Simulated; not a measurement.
## YOF (R-3m): V_F, q = +1

How does the lattice of YOF (R-3m) respond to V_F at charge +1, and which states lie at the filling edge? The model is a cell of 108 host atoms with 1 F taken out.

Main program and level: unnamed code; plane-wave PAW DFT, PBEsol, PBE0 form with 0.288 exact exchange and HSE06 form with 0.3 exact exchange; relaxation and single points of a defect supercell at fixed charge in a uniform background.

This is a report of a sequence of runs, with most program output left out.

**1. Starting point**

The cell holds 107 atoms: 36 Y, 36 O and 35 F. Cell: a = 11.374 Å, b = 11.374 Å, c = 13.358 Å, α = 73.5°, β = 73.5°, γ = 60.0°. It derives from YOF (space group R-3m). Nearest the centre at fractional (0.623, 0.290, 0.695): Y90 at 2.43 Å, Y78 at 2.43 Å, Y54 at 2.43 Å, Y44 at 2.44 Å, F95 at 2.59 Å, F83 at 2.59 Å, F59 at 2.59 Å, O81 at 2.72 Å. The cell carries charge +1.

The host's dielectric constants go in as inputs: (3.56, 3.56, 3.30) for the electrons alone, (13.89, 13.89, 13.36) with the ions, computed on the host (DFPT, PBEsol).

The cell's shortest repeat is 11.4 Å.

**2. Relaxing the atoms, PBEsol**

Each atom starts 0.08 Å or so off its site in a random direction: a symmetric start keeps its symmetry, and would miss off-centre moves and Jahn–Teller distortions. Forces are taken at the zone centre alone. The cell holds 1 electron fewer than the neutral one, with a uniform background that keeps it neutral on the whole.

qp1.relax/input.yaml reads:

```yaml
crystal:
  lattice:
    - [-1.89562116, 3.28331216, 0.0]
    - [-3.79124232, 0.0, 0.0]
    - [-1.89562116, 1.09443739, 6.3103956]
  atoms:
    - { symbol: "Y", position: [0.258899, 0.258899, 0.223303] }
    - { symbol: "Y", position: [0.741101, 0.741101, 0.776697] }
    - { symbol: O, position: [0.378381, 0.378381, 0.864857] }
    - { symbol: O, position: [0.621619, 0.621619, 0.135143] }
    - { symbol: F, position: [0.869838, 0.869838, 0.390486] }
    - { symbol: F, position: [0.130162, 0.130162, 0.609514] }
  supercell: [3, 3, 2]
  defects: [{ vacancy: 46 }]
total_charge: 1
basis:
  ecutwfc: 420
  xc_grid: 2
hamiltonian:
  xc: pbesol
kpoints:
  mp_grid: { grid: [1, 1, 1] }
scf:
  occupations: { method: fixed }
  max_iter: 80
output:
  forces: true
  charged_corrections:
    epsilon: [3.56, 3.56, 3.3]
    static_epsilon: [13.89, 13.89, 13.36]
    defect_position: [0.623159, 0.289826, 0.695783]
relax:
  f_tol: 0.02
  max_steps: 60
  random_displacement: { amplitude: 0.08, seed: 1381 }
checkpoint:
  write: "../qp1.relax.run"
  compress: false
  write_wavefunctions: true
  write_every: 100000
```

The run is started by

```
$ dft run input.yaml --threads 32 --pin off --max-ram 131891MiB --backend cuda --events-out ev --progress --plain --runs-dir out
```

Run time: 4.2 s. Hardware: 1 × NVIDIA GB200 with 32 threads of Arm Neoverse V2, shared host; peak memory 1.7 GiB; 18 s of CPU time.

The steps of the relaxation:

```csv
step,energy less that of the first step (eV),largest force component (eV/Å)
1,0.0000,2.3222
2,-3.9273,1.1654
3,-4.8455,0.2958
4,-4.9335,0.0299
5,-4.9343,0.0048
```

The atoms that moved most (Å, from the sites as typed, ahead of the random displacement, the mean shift of all atoms taken out):

```csv
atom,dx,dy,dz,length
F95,0.252,-0.145,-0.171,0.337
F59,0.002,0.290,-0.169,0.336
F83,-0.249,-0.146,-0.168,0.334
Y44,-0.001,0.000,0.126,0.126
O46,-0.082,0.047,0.069,0.117
O57,0.080,0.046,0.068,0.115
O81,0.000,-0.092,0.068,0.115
Y90,-0.085,0.049,-0.038,0.105
```

The largest force component ends at 0.0048 eV/Å, within the tolerance of 0.02 eV/Å. The energy fell by 4.93 eV, counted from the randomly displaced start.

Neighbours of the ideal centre at the end:

```csv
atom,distance (Å)
F95,2.246
F59,2.253
F83,2.254
Y90,2.533
Y78,2.537
Y54,2.538
Y44,2.559
O81,2.604
O57,2.604
O46,2.606
```

**3. Single point on the relaxed structure**

The relaxed structure is kept and the sampling changed to a 2×2×2 shifted mesh. This run also reports how far each state near the gap is spread.

The sampling is now a 2×2×2 shifted mesh.

qp1.semi/input.yaml reads:

```yaml
crystal:
  checkpoint: "../qp1.relax.run"
  host: checkpoint
total_charge: 1
basis:
  ecutwfc: 420
  xc_grid: 2
hamiltonian:
  xc: pbesol
kpoints:
  mp_grid: { grid: [2, 2, 2], shift: [0.5, 0.5, 0.5] }
scf:
  occupations: { method: fixed }
  max_iter: 80
output:
  forces: true
  charged_corrections:
    epsilon: [3.56, 3.56, 3.3]
    static_epsilon: [13.89, 13.89, 13.36]
    defect_position: [0.623159, 0.289826, 0.695783]
  eigenvalues: true
  eigenstates: { localisation: true }
checkpoint:
  read: "../qp1.relax.run"
  write: "../qp1.semi.run"
  compress: false
  write_wavefunctions: false
  write_every: 100000
```

Wall time 4.6 s (1 × NVIDIA GB200 with 32 threads); peak memory 2.2 GiB.

Under PBEsol at a 2×2×2 shifted mesh the largest force component on this structure is 0.02 eV/Å.

States next to the filling edge at the first k-point, on the run's own zero (eigenstates.tsv). The participation number counts the atoms that a state is spread over, of 107; bands count from 0.

```csv
spin,band,energy (eV),occupation,participation,largest share on,share
both,422,7.810,2.00,39.5,O45,0.06
both,423,7.857,2.00,44.8,O80,0.03
both,424,7.969,2.00,22.0,O10,0.06
both,425,7.978,2.00,25.2,O15,0.05
both,426,8.003,2.00,22.5,O28,0.06
both,427,8.003,2.00,24.0,O99,0.06
both,428,12.998,0.00,43.3,Y90,0.04
both,429,13.027,0.00,36.7,Y78,0.05
both,430,13.063,0.00,43.9,Y44,0.03
both,431,13.067,0.00,46.5,Y44,0.03
both,432,13.258,0.00,43.8,F59,0.05
```

Under PBEsol at the first k-point of a 2×2×2 shifted mesh, the highest filled state is spread over 24 of 107 atoms, and the lowest empty one, 5.00 eV above it, is spread over 43 of 107 atoms.

**4. Single point on the relaxed structure, PBE0 form with 0.288 exact exchange**

Exact exchange opens the gap and lessens the self-interaction that spreads bound carriers; this run is a single point, since a relaxation would cost many times more. This run also reports how far each state near the gap is spread.

The sampling is now the zone centre alone.

qp1.hyb/input.yaml, as its differences from qp1.semi/input.yaml of step 3:

```diff
@@ -8,5 +8,5 @@
 hamiltonian:
-  xc: pbesol
+  xc: { preset: pbe0, exx: 0.288 }
 kpoints:
-  mp_grid: { grid: [2, 2, 2], shift: [0.5, 0.5, 0.5] }
+  mp_grid: { grid: [1, 1, 1] }
 scf:
@@ -24,3 +24,3 @@
   read: "../qp1.relax.run"
-  write: "../qp1.semi.run"
+  write: "../qp1.hyb.run"
   compress: false
```

Elapsed: 9.1 s, on 1 × NVIDIA GB200 with 32 threads; peak memory 2.5 GiB; 34 s of CPU time.

Under PBE0 form with 0.288 exact exchange at the zone centre alone the largest force component on this structure is 0.05 eV/Å.

Under PBE0 form with 0.288 exact exchange at the zone centre alone, the highest filled state is spread over 22 of 107 atoms, and the lowest empty one, 7.64 eV above it, is spread over 29 of 107 atoms.

**5. Single point, HSE06 form with 0.3 exact exchange**

Exact exchange opens the gap and lessens the self-interaction that spreads bound carriers; this run is a single point, since a relaxation would cost many times more.

qp1.hyb2/input.yaml, as its differences from qp1.hyb/input.yaml of step 4:

```diff
@@ -8,3 +8,3 @@
 hamiltonian:
-  xc: { preset: pbe0, exx: 0.288 }
+  xc: { preset: hse06, exx: 0.3 }
 kpoints:
@@ -21,6 +21,5 @@
   eigenvalues: true
-  eigenstates: { localisation: true }
 checkpoint:
   read: "../qp1.relax.run"
-  write: "../qp1.hyb.run"
+  write: "../qp1.hyb2.run"
   compress: false
```

It took 7.8 s on 1 × NVIDIA GB200 with 32 threads; peak memory 2.6 GiB.

Under HSE06 form with 0.3 exact exchange at the zone centre alone the largest force component on this structure is 0.04 eV/Å. Filled and empty levels lie 6.85 eV apart, against 4.84 eV under PBEsol at the same k-points.

**6. What came out**

```yaml
charge: +1
total_moment: none, the run has no spin polarisation
energy_gained_in_the_first_finished_relaxation_of_this_state_as_set_up: 4.93 eV, from the randomly displaced start
largest_displacement_from_the_ideal_sites_pbesol: 0.34 Å
atoms_nearest_to_the_centre_pbesol: F 2.25, F 2.25, F 2.25, Y 2.53, Y 2.54, Y 2.54, Y 2.56 Å
highest_filled_state_at_the_first_k_point_pbesol_2x2x2_shifted_mesh: spread over 24 of 107 atoms
lowest_empty_state_at_the_first_k_point_pbesol_2x2x2_shifted_mesh: 5.00 eV above it, spread over 43 of 107 atoms
highest_filled_state_at_the_first_k_point_pbe0_form_with_0p288_exact_exchange_zone_centre_alone: spread over 22 of 107 atoms
lowest_empty_state_at_the_first_k_point_pbe0_form_with_0p288_exact_exchange_zone_centre_alone: 7.64 eV above it, spread over 29 of 107 atoms
```

At charge +1 the cell relaxes by 4.93 eV from its start (a figure that depends in part on that start) in its first finished relaxation; after the last one (PBEsol) atoms stand up to 0.34 Å from the ideal sites; at the first k-point (PBEsol, 2×2×2 shifted mesh) the highest filled state is spread over 24 of 107 atoms and the lowest empty one lies 5.00 eV above it. The energy fell by 4.934 eV from the randomly displaced start; against the sites as typed, F95 ends farthest off, by 0.34 Å, once the mean shift is taken out. Limits (PBEsol results): PBEsol makes the gap too small and tends to spread out bound carriers.

[Logs are printed without paths, hosts, clocks, repeated set-up lines and the standing remarks that a program may print on its own settings, such as how far it seeks lower states.]

[Hosts, paths, dates, database ids (printed as entryN), source tags and the programs' standing remarks are cut or masked in the printed files.]

[A defect's name tells the site on which it was built; relaxed atoms can leave that site.]

[For some hosts the program warned that the k-mesh of the response run may be too coarse for force constants and the static dielectric constant; such warnings are not shown here.]
